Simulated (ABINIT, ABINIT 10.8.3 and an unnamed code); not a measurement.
**Do two plane-wave codes agree on CaSe (Fm-3m)?**

Aim: repeat a many-body step on CaSe (Fm-3m) in a second program.

Method: LDA and many-body steps on it, plane waves, in ABINIT 10.8.3 and the unnamed code.

The database entry behind the starting cell differs from later determinations by our own check (0.1 to 0.3 % short, probably kX units), so it need not match the best structure at ambient conditions.

### 1. The structure

The structure is cubic, space group Fm-3m (No. 225). Conventional cell: a = 5.912 Å, b = 5.912 Å, c = 5.912 Å, α = 90.00°, β = 90.00°, γ = 90.00°. Nearest to Ca lie 6 Se at 2.96 Å. Nearest to Se lie 6 Ca at 2.96 Å. Farther neighbours and most contacts between anions are not listed.

The cell and positions come from the Crystallography Open Database and are kept as given unless a step says otherwise.

### 2. Empty states on the mesh, 4×4×4 mesh, 187 bands

This step: ABINIT 10.8.3; DFT, LDA, plane waves, norm-conserving pseudopotentials.

The sums over transitions need many empty states on a uniform mesh; this step solves for them.

run.abi

```
acell 3*1.0 Angstrom
rprim 
  -0.000000000000 2.956000000000 2.956000000000
  2.956000000000 -0.000000000000 2.956000000000
  2.956000000000 2.956000000000 -0.000000000000
ntypat 2
znucl 20 34
natom 2
typat 1 2
xred 
  0.000000000000 0.000000000000 0.000000000000
  0.500000000000 0.500000000000 0.500000000000
pp_dirpath "pseudos"
pseudos "Ca.upf, Se.upf"
ecut 48
ngkpt 4 4 4
nshiftk 1
shiftk 0 0 0
kptopt 1
chksymbreak 0
iscf -2
irdden 1
istwfk *1
nband 187
nbdbuf 16
tolwfr 1e-09
nstep 60
prtvol 0
indata_prefix "in"
outdata_prefix "out"
tmpdata_prefix "tmp"
```

Run with:

```sh
$ OMP_NUM_THREADS=1 mpirun -n 4 abinit run.abi > log
```

Numbers of over 12 decimals in the logs are rounded to 6 here.

The program printed:

```text
.Version 10.8.3 of ABINIT. v10.8.2 released Aug 2026.

 Symmetries : space group Fm -3 m (#225); Bravais cF (face-center cubic)
[... echo of the input left out ...]
== DATASET  1 ==================================================================
-   mpi_nproc: 4, omp_nthreads: 1 (-1 if OMP is not activated)

--- !DatasetInfo
iteration_state: {dtset: 1, }
dimensions: {natom: 2, nkpt: 8, mband: 187, nsppol: 1, nspinor: 1, nspden: 1, mpw: 5577, }
cutoff_energies: {ecut:  48.0, pawecutdg:  -1.0, }
[...]
4.09238    4.09238    4.09238    4.20734    4.20734    4.25523    4.25523    4.25947
   4.25947    4.25947    4.26679    4.27565    4.27565    4.27565    4.38182    4.57312
   4.57353    4.57641    4.65490
 prteigrs : prtvol=0 or 1, do not print more k-points.

== END DATASET(S) ==============================================================
================================================================================

 -outvars: echo values of variables after computation  --------
            nband         187
             nkpt           8
          spgroup         225
 [... the other variables as echoed above ...]

 Calculation completed.
```

This step gave:

```yaml
gap: 1.874 eV
k_of_the_valence_top: 0, 0, 0
k_of_the_conduction_bottom: 0.5, 0.5, 0
least_direct_gap: 2.817 eV
k_points_computed: 8
lowest_point_of_the_top_converged_band_above_the_valence_top: 106.8624 eV
```

On this mesh the gap is 1.874 eV.

The density comes from a self-consistent run that is not shown.

### 3. Screening, 4×4×4 mesh, 79 bands, screening to 141.5 eV

The RPA dielectric matrix is built and inverted for each q.

This step: RPA screening on LDA, plane waves, norm-conserving pseudopotentials.

run.abi, as its differences from that of step 2:

```diff
@@ -20,10 +20,11 @@
 chksymbreak 0
-iscf -2
-irdden 1
 istwfk *1
-nband 187
-nbdbuf 16
-tolwfr 1e-09
-nstep 60
-prtvol 0
+occopt 1
+irdwfk 1
+optdriver 3
+nband 79
+ecuteps 5.2
+inclvkb 2
+awtr 1
+symchi 1
 indata_prefix "in"
```

The program printed:

```text
.Version 10.8.3 of ABINIT. v10.8.2 released Aug 2026.

 Symmetries : space group Fm -3 m (#225); Bravais cF (face-center cubic)
[... echo of the input left out ...]
== DATASET  1 ==================================================================
-   mpi_nproc: 4, omp_nthreads: 1 (-1 if OMP is not activated)

--- !DatasetInfo
iteration_state: {dtset: 1, }
dimensions: {natom: 2, nkpt: 8, mband: 79, nsppol: 1, nspinor: 1, nspden: 1, mpw: 5577, }
cutoff_energies: {ecut:  48.0, pawecutdg:  -1.0, }
electrons: {nelect:   3.40000000E+01, charge:   0.00000000E+00, occopt:   1.00000000E+00, tsmear:   1.00000000E-02, }

 SCREENING: Calculation of the susceptibility and dielectric matrices

 Based on a program developped by R.W. Godby, V. Olevano, G. Onida, and L. Reining.
 Incorporated in ABINIT by V. Olevano, G.-M. Rignanese, and M. Torrent.
.Using double precision arithmetic ; gwpc =  8

[... cell and pseudopotentials left out ...]
--------------------------------------------------------------------------------

 ==== K-mesh for the wavefunctions ====
 Number of points in the irreducible wedge :     8
[... list of points left out ...]
 Together with 48 symmetry operations and time-reversal symmetry
 yields    64 points in the full Brillouin Zone.

 ==== Q-mesh for the screening function ====
 Number of points in the irreducible wedge :     8
[... list of points left out ...]
 Together with 48 symmetry operations and time-reversal symmetry
 yields    64 points in the full Brillouin Zone.

 setmesh: FFT mesh size selected  =    36x   36x   36
          total number of points  =        46656

 vcoul_init : cutoff-mode = AUXILIARY_FUNCTION
 q-points for optical limit:   1
     1)      0.000010    0.000020    0.000030

- screening: taking advantage of time-reversal symmetry
- Maximum band index for partially occupied states nbvw = 17
- Remaining bands to be divided among processors   nbcw = 62
- Number of bands treated by each node ~15

 Number of electrons calculated from density =   34.0000; Expected =   34.0000
 average of density, n =  0.097530
 r_s =    1.3477
 omega_plasma =   30.1249 [eV]

 calculating chi0 at frequencies [eV] :
  1    0.000000E+00    0.000000E+00
  2    0.000000E+00    3.012487E+01

--------------------------------------------------------------------------------
  q-point number  1        q = ( 0.000000, 0.000000, 0.000000) [r.l.u.]
--------------------------------------------------------------------------------
[... chi0 elements left out ...]
 For q-point:  0.000010 0.000020 0.000030
  dielectric constant =   6.2736
  dielectric constant without local fields =   7.2961

  Average fulfillment of the sum rule on Im[epsilon] for q-point    1 :     37.39  [%]
[... wings left out ...]
  q-point number  2        q = ( 0.250000, 0.000000, 0.000000) [r.l.u.]
--------------------------------------------------------------------------------
[... chi0 elements left out ...]
  Average fulfillment of the sum rule on Im[epsilon] for q-point    2 :     43.71  [%]

 [... 6 further q-points ...]
```

Numbers from this step:

* ε∞ with local fields, on this mesh, along the program's q direction: 6.274
* the same without local fields: 7.296
* plasma frequency: 30.12 eV
* plane waves in the screening matrix: 181

Local fields lower ε∞ by 14 %. On a Γ-centred mesh this coarse the value itself is usually too large, while a short band sum pulls it down.

### 4. ABINIT, norm-conserving, Godby-Needs plasmon pole

The self-energy is evaluated for the states that the input lists, and the levels follow from it, in one-shot runs by the linearised quasiparticle equation.

This step: G0W0 on LDA, plane waves, norm-conserving pseudopotentials.

run.abi, as its differences from that of step 3:

```diff
@@ -23,8 +23,17 @@
 irdwfk 1
-optdriver 3
+optdriver 4
 nband 79
+gwcalctyp 0
+ecutsigx 48
+symsigma 1
+nkptgw 2
+kptgw 
+  0.0000000000 0.0000000000 0.0000000000
+  0.5000000000 0.5000000000 0.0000000000
+bdgw 
+  15 21
+  16 19
 ecuteps 5.2
-inclvkb 2
-awtr 1
-symchi 1
+irdscr 1
+ppmodel 1
 indata_prefix "in"
```

The program printed:

```text
.Version 10.8.3 of ABINIT. v10.8.2 released Aug 2026.

 Symmetries : space group Fm -3 m (#225); Bravais cF (face-center cubic)
[... echo of the input left out ...]
== DATASET  1 ==================================================================
-   mpi_nproc: 4, omp_nthreads: 1 (-1 if OMP is not activated)

--- !DatasetInfo
iteration_state: {dtset: 1, }
dimensions: {natom: 2, nkpt: 8, mband: 79, nsppol: 1, nspinor: 1, nspden: 1, mpw: 5577, }
cutoff_energies: {ecut:  48.0, pawecutdg:  -1.0, }
electrons: {nelect:   3.40000000E+01, charge:   0.00000000E+00, occopt:   1.00000000E+00, tsmear:   1.00000000E-02, }

 SIGMA: Calculation of the GW corrections

 Based on a program developped by R.W. Godby, V. Olevano, G. Onida, and L. Reining.
 Incorporated in ABINIT by V. Olevano, G.-M. Rignanese, and M. Torrent.
.Using double precision arithmetic ; gwpc =  8

[... cell and pseudopotentials left out ...]
--------------------------------------------------------------------------------

 ==== K-mesh for the wavefunctions ====
 Number of points in the irreducible wedge :     8
[... list of points left out ...]
 Together with 48 symmetry operations and time-reversal symmetry
 yields    64 points in the full Brillouin Zone.

 ==== Q-mesh for screening function ====
 Number of points in the irreducible wedge :     8
[... list of points left out ...]
 Together with 48 symmetry operations and time-reversal symmetry
 yields    64 points in the full Brillouin Zone.

 vcoul_init : cutoff-mode = AUXILIARY_FUNCTION
 q-points for optical limit:   1
     1)      0.000010    0.000020    0.000030
 setmesh: FFT mesh size selected  =    50x   50x   50
          total number of points  =       125000

 Number of electrons calculated from density =   34.0000; Expected =   34.0000
 average of density, n =  0.097530
 r_s =    1.3477
 omega_plasma =   30.1249 [eV]

 === KS Band Gaps ===
  >>>> For spin  1
   Minimum direct gap =   2.8166 [eV], located at k-point      :   0.5000  0.5000  0.0000
   Fundamental gap    =   1.8738 [eV], Top of valence bands at :   0.0000  0.0000  0.0000
                                       Bottom of conduction at :   0.5000  0.5000  0.0000
 SIGMA fundamental parameters:
 PLASMON POLE MODEL  1
 number of plane-waves for SigmaX                 5577
 number of plane-waves for SigmaC and W            181
 number of plane-waves for wavefunctions          5577
 number of bands                                    79
 number of independent spin polarizations            1
 number of spinorial components                      1
 number of k-points in IBZ                           8
 number of q-points in IBZ                           8
 number of symmetry operations                      48
 number of k-points in BZ                           64
 number of q-points in BZ                           64
 number of frequencies for dSigma/dE                 9
 frequency step for dSigma/dE [eV]                0.25
 number of omega for Sigma on real axis              0
 max omega for Sigma on real axis  [eV]           0.00
 zcut for avoiding poles [eV]                     0.10

 EPSILON^-1 parameters (SCR file):
 dimension of the eps^-1 matrix on file            181
 dimension of the eps^-1 matrix used               181
 number of plane-waves for wavefunctions          5577
 number of bands                                    79
 number of q-points in IBZ                           8
 number of frequencies                               2
 number of real frequencies                          1
 number of imag frequencies                          1

 matrix elements of self-energy operator (all in [eV])

 Perturbative Calculation

--- !SelfEnergy_ee
iteration_state: {dtset: 1, }
kpoint     : [   0.000,    0.000,    0.000, ]
spin       : 1
KS_gap     :    3.093
QP_gap     :    4.250
Delta_QP_KS:    1.157
data: !SigmaeeData |
     Band     E0 <VxcDFT>   SigX SigC(E0)      Z dSigC/dE  Sig(E)    E-E0       E
       15   4.497 -14.498 -16.679   1.783   0.802  -0.247 -14.818  -0.320   4.177
       16   4.497 -14.498 -16.679   1.783   0.802  -0.247 -14.818  -0.320   4.177
       17   4.497 -14.498 -16.679   1.783   0.802  -0.247 -14.818  -0.320   4.177
       18   7.590 -11.006  -6.321  -3.669   0.824  -0.214 -10.169   0.837   8.427
       19   8.050 -12.301  -6.145  -4.269   0.810  -0.234 -10.772   1.529   9.579
       20   8.050 -12.301  -6.145  -4.269   0.810  -0.234 -10.772   1.529   9.579
       21   8.050 -12.301  -6.145  -4.269   0.810  -0.234 -10.772   1.529   9.579

--- !SelfEnergy_ee
iteration_state: {dtset: 1, }
kpoint     : [   0.500,    0.500,    0.000, ]
spin       : 1
KS_gap     :    2.817
QP_gap     :    4.361
Delta_QP_KS:    1.545
data: !SigmaeeData |
     Band     E0 <VxcDFT>   SigX SigC(E0)      Z dSigC/dE  Sig(E)    E-E0       E
       16   3.554 -13.651 -16.273   1.994   0.798  -0.253 -14.152  -0.501   3.053
       17   3.554 -13.651 -16.273   1.994   0.798  -0.253 -14.152  -0.501   3.053
       18   6.371 -10.383  -5.401  -3.709   0.820  -0.220  -9.339   1.044   7.415
       19   9.344 -10.420  -5.362  -4.016   0.821  -0.218  -9.564   0.855  10.199

== END DATASET(S) ==============================================================
================================================================================

 -outvars: echo values of variables after computation  --------
           etotal      0.0000000000E+00
            nband          79
             nkpt           8
          spgroup         225
 [... the other variables as echoed above ...]

 Calculation completed.
```

Numbers from this step:

| Quantity | Value |
| --- | --- |
| G0W0 gap on the points computed | 3.238 eV |
| starting gap on the mesh | 1.874 eV |
| k of the valence top | 0, 0, 0 |
| k of the conduction bottom | 0.5, 0.5, 0 |
| Z at the valence top | 0.802 |
| Z at the conduction bottom | 0.82 |
| least direct G0W0 gap on the computed points | 4.25 eV |

The gap on the mesh goes from 1.87 eV to 3.24 eV, a correction of +1.36 eV.

### 5. The unnamed code, norm-conserving, Godby-Needs plasmon pole

This step: unnamed code; G0W0 on LDA, plane waves, norm-conserving pseudopotentials.

G0W0 replaces the xc potential by the self-energy, built once from these orbitals. Only a window of levels is corrected, while the sums run over the empty bands that the input names.

input.yaml

```yaml
crystal:
  lattice:
    - [0.0, 2.956, 2.956]
    - [2.956, 0.0, 2.956]
    - [2.956, 2.956, 0.0]
  atoms:
    - { symbol: Ca, position: [0.0, 0.0, 0.0] }
    - { symbol: Se, position: [0.5, 0.5, 0.5] }
kpoints:
  mp_grid: { grid: [4, 4, 4] }
hamiltonian:
  xc: lda
  pseudopotentials: { kind: nc, accuracy: stringent }
scf:
  occupations: { method: fixed }
gw:
  n_empty_bands: 62
  ecut_chi: 141.5
  qp_bands: [v2, c2]
  qp_kpoints: [[0.0, 0.0, 0.0], [0.5, 0.5, 0.0]]
  screening: { model: godby_needs }
  pair_densities: pseudo
  plasmon_pole_fit_frequency: 30.1249
basis:
  ecutwfc: 1306.15
```

Run with:

```sh
$ dft run input.yaml --threads 4 --pin off --max-ram 7372MiB --backend cpu --events-out ev --progress --plain --runs-dir out
```

The program printed:

```text
Warning: basis.ecutwfc = 1306.15 eV is below the records' recommended 1414.992085 eV, and the density's cutoff is lower with it unless basis.ecutrho_ratio is high enough to keep the records' density cutoff: compare with a run at a higher cutoff
Engine: dft, aarch64-unknown-linux-gnu
Pseudopotentials: kind: nc
Pseudopotential: Ca, nc, valence charge 10, recommended cutoff 979.609905 eV (normal), Ca.nc.paw (PseudoDojo's, or run here from an input of PseudoDojo's; its table is named by hamiltonian.pseudopotentials.accuracy)
Pseudopotential: Se, nc, valence charge 24, recommended cutoff 1414.992085 eV (normal), Se.nc.paw (PseudoDojo's, or run here from an input of PseudoDojo's; its table is named by hamiltonian.pseudopotentials.accuracy)
Functional definition: SPW92
  exchange = slater_x
  correlation = pw_c
Crystal: 2 atoms, lattice volume = 51.659 Å³
Basis set: ecut = 1306.15 eV, 5577 PW (Γ)
Bands: 21, of which v1, the nominal top of the filled ones, is band 17 counted from 1 (16 counted from 0)
Symmetry: 48 space group operations
Space group: Fm-3m (ITA 225), of the structure as read, at distance tolerance 3.7e-5 Å
k-points: 8 of 64
Non-local potential: Ca, projectors of the file, l = 0: 2, l = 1: 2, l = 2: 2
Non-local potential: Se, projectors of the file, l = 0: 2, l = 1: 2, l = 2: 2
Initial density: superposition of atomic densities (chi_scale 0.1, normalization cell, long waves kept (reshape's long-wave potential 0.00 eV rms))
Initial wavefunctions: pseudopotential atomic-orbital guess
Functional: x = slater, c = lda
SCF iter   1: F=—  HF=-10350.771252 eV  |F-HF|=—  |Δ(HF+E_count)|=         —  Δρ=8.95e-2  dr2=6.36e0  ethr=3.10e-3  ⟨swp⟩=7.0  Hψ=774  notcnv=0  defer=9
preconditioner: auto → none  [insulator: Δε(μ)=0.444 eV  Ē_g=6.533 eV  n_scr=14 (ndim 8)  ℏωp=14.6 eV  f_vac=0.000  ε∞_Penn≈6.0]
SCF iter   2: F=—  HF=-10349.010427 eV  |F-HF|=—  |Δ(HF+E_count)|=    1.76e0  Δρ=4.18e-2  dr2=1.01e0  ethr=3.10e-3  ⟨swp⟩=5.1  Hψ=505  notcnv=0  defer=10
SCF iter   3: F=—  HF=-10348.680862 eV  |F-HF|=—  |Δ(HF+E_count)|=   3.30e-1  Δρ=1.46e-2  dr2=6.06e-2  ethr=2.98e-3  ⟨swp⟩=3.2  Hψ=260  notcnv=0  defer=8
SCF iter   4: F=—  HF=-10348.670492 eV  |F-HF|=—  |Δ(HF+E_count)|=   1.04e-2  Δρ=3.23e-3  dr2=8.68e-3  ethr=1.78e-4  ⟨swp⟩=3.4  Hψ=274  notcnv=0  defer=11
SCF iter   5: F=—  HF=-10348.667315 eV  |F-HF|=—  |Δ(HF+E_count)|=   3.18e-3  Δρ=8.08e-4  dr2=6.38e-4  ethr=2.55e-5  ⟨swp⟩=3.6  Hψ=257  notcnv=0  defer=13
SCF iter   6: F=—  HF=-10348.667071 eV  |F-HF|=—  |Δ(HF+E_count)|=   2.44e-4  Δρ=1.28e-4  dr2=1.72e-5  ethr=1.88e-6  ⟨swp⟩=3.1  Hψ=259  notcnv=0  defer=13
SCF iter   7: F=—  HF=-10348.667064 eV  |F-HF|=—  |Δ(HF+E_count)|=   6.22e-6  Δρ=2.27e-5  dr2=4.41e-7  ethr=5.05e-8  ⟨swp⟩=2.1  Hψ=230  notcnv=0  defer=13
SCF iter   8: F=—  HF=-10348.667064 eV  |F-HF|=—  |Δ(HF+E_count)|=   9.16e-8  Δρ=1.10e-5  dr2=1.43e-7  ethr=2.94e-10  ⟨swp⟩=8.9  Hψ=812  notcnv=0
SCF iter   9: F=-10348.667064 eV  HF=-10348.667064 eV  |F-HF|=1.33e-8  |Δ(HF+E_count)|=   4.90e-8  Δρ=3.59e-6  dr2=1.51e-8  ethr=2.94e-10  ⟨swp⟩=2.6  Hψ=270  notcnv=0
SCF 1 converged in 9 iterations: F = -10348.667064 eV  dr2 = 1.51e-8
NSCF: frozen V_eff on 8 k-points
G₀W₀ screening: q 1/8
[... further progress lines ...]
NSCF: frozen V_eff on 1 k-points
SCF converged after 9 iterations
Free energy (F): -10348.667064 eV
Harris-Foulkes:  -10348.667064 eV  (|F-HF|=1.33e-8)
Internal energy: -10348.667064 eV  (E = F + TS)
E sigma→0 (E₀):  -10348.667064 eV
Fermi energy:    7.507235 eV
--- Per-component energies (eV) ---
  E_band       = -1723.081440
  E_kinetic    = 4334.295260
  E_local      = -11127.578053  (includes V_loc(G=0)·N_el)
  E_nonlocal   = -2315.292819
  E_hartree    = 4250.584320
  E_xc         = -1079.154219
  E_vxc        = -1115.667193  (∫ρ·V_xc dr)
  E_ewald      = -4411.521553
  E_smearing   = -0.000000  (= −TS)
  E_closure    = 0.000000  (closes the sum)
  Σ components = -10348.667064   (vs F -10348.667064, Δ=0.00e0)
--- Band table (eV; the first three rows and the last of 8) ---
  k-point 0: bands = [... 13 lower, -4.3674, 7.5072, 7.5072, 7.5072, 10.5929, 11.0469, 11.0469, 11.0469]
  k-point 1: bands = [... 13 lower, -4.0367, 5.4481, 6.7859, 6.7859, 11.0556, 11.7782, 11.7782, 13.0636]
  k-point 2: bands = [... 13 lower, -3.6662, 4.1594, 6.2803, 6.2803, 11.8730, 12.8163, 12.8416, 12.8416]
  k-point 7: bands = [... 13 lower, -3.7000, 5.4945, 5.4945, 5.7940, 11.7550, 11.7550, 12.5981, 13.1010]
--- G₀W₀: ω_p = 30.1249 eV, 64 q-points, 62 empty bands' worth ---
  eigenvalues of the whole cell's RPA ε∞ on this k-mesh (on a slab, of 1 + 4πα/V) = 6.2896, 6.2896, 6.2896; static W/v taken at q = 0 is 0.158991
  GN-PPA: 631644/2492685 pairs with Re ω̃² < 0 across q-mesh
  bands read: the sum over 79 bands ends inside a degenerate multiplet in 4 slots, whose members it reads at an even weight; the widest, k=0: bands 78 to 80 (counted from 1) at 2/3 each
    ik  band        ε_KS         Σx   Σc(E_QP)       V_xc       Z   E_QP_lin       E_QP  E_QP is
     0    16      7.5072   -16.8155     1.9325   -14.4936  0.7992     7.1170     7.1179  root
     0    17      7.5072   -16.8155     1.9325   -14.4936  0.7992     7.1170     7.1179  root
     0    18     10.5929    -6.3309    -3.9022   -11.0107  0.8216    11.3745    11.3707  root
     0    19     11.0469    -6.1519    -4.6796   -12.3059  0.8083    12.5384    12.5213  root
     6    16      6.5626   -16.4030     2.1932   -13.6459  0.7957     5.9971     5.9987  root
     6    17      6.5626   -16.4030     2.1932   -13.6459  0.7957     5.9971     5.9987  root
     6    18      9.3689    -5.4081    -3.9827   -10.3876  0.8176    10.3722    10.3658  root
     6    19     12.3437    -5.3695    -4.2424   -10.4213  0.8187    13.1580    13.1531  root
```

Run time: 7.3 s. Hardware: 4 threads; peak memory 0.47 GiB.

Reading the cycles: dr2 is the Hartree energy of the density residual (eV), the measure of convergence; HF is the Harris–Foulkes estimate of the energy, which meets the free energy F at convergence.

This step gave:

| Item | Value |
| --- | --- |
| G0W0 gap on the points computed | 3.248 eV |
| starting gap on the mesh | 1.862 eV |
| Z at the valence top | 0.7992 |
| Z at the conduction bottom | 0.8176 |
| k of the valence top | 0, 0, 0 |
| k of the conduction bottom | 0, -0.5, -0.5 |
| gap by the linearised equation | 3.255 eV |

Against G0W0 in ABINIT (4×4×4 mesh, 79 bands, screening to 141.5 eV, Godby-Needs plasmon pole), the gap moves by +0.010 eV.

(Continued in part 2 of 2.)

[Paths, hosts, dates, memory and timing lines, banners, echoed tables and standing remarks are left out of the program output.]

[Logs are printed without paths, hosts, clocks, repeated set-up lines and the standing remarks that a program may print on its own settings, such as how far it seeks lower states.]

[Runs of the session that timed out or met a known fault of the program may be left out.]

[Hosts, paths, dates, database ids (printed as entryN), source tags and the programs' standing remarks are cut or masked in the printed files.]

[G0W0 gaps are taken among the corrected bands and points alone; a level outside them can change the order at an edge.]

[Where the unnamed code stands beside ABINIT at settings called matched, ABINIT's density can come from a denser mesh and the files from another edition; pairs whose starting gaps differed by over 0.03 eV were left out, so agreement reads better than it is.]
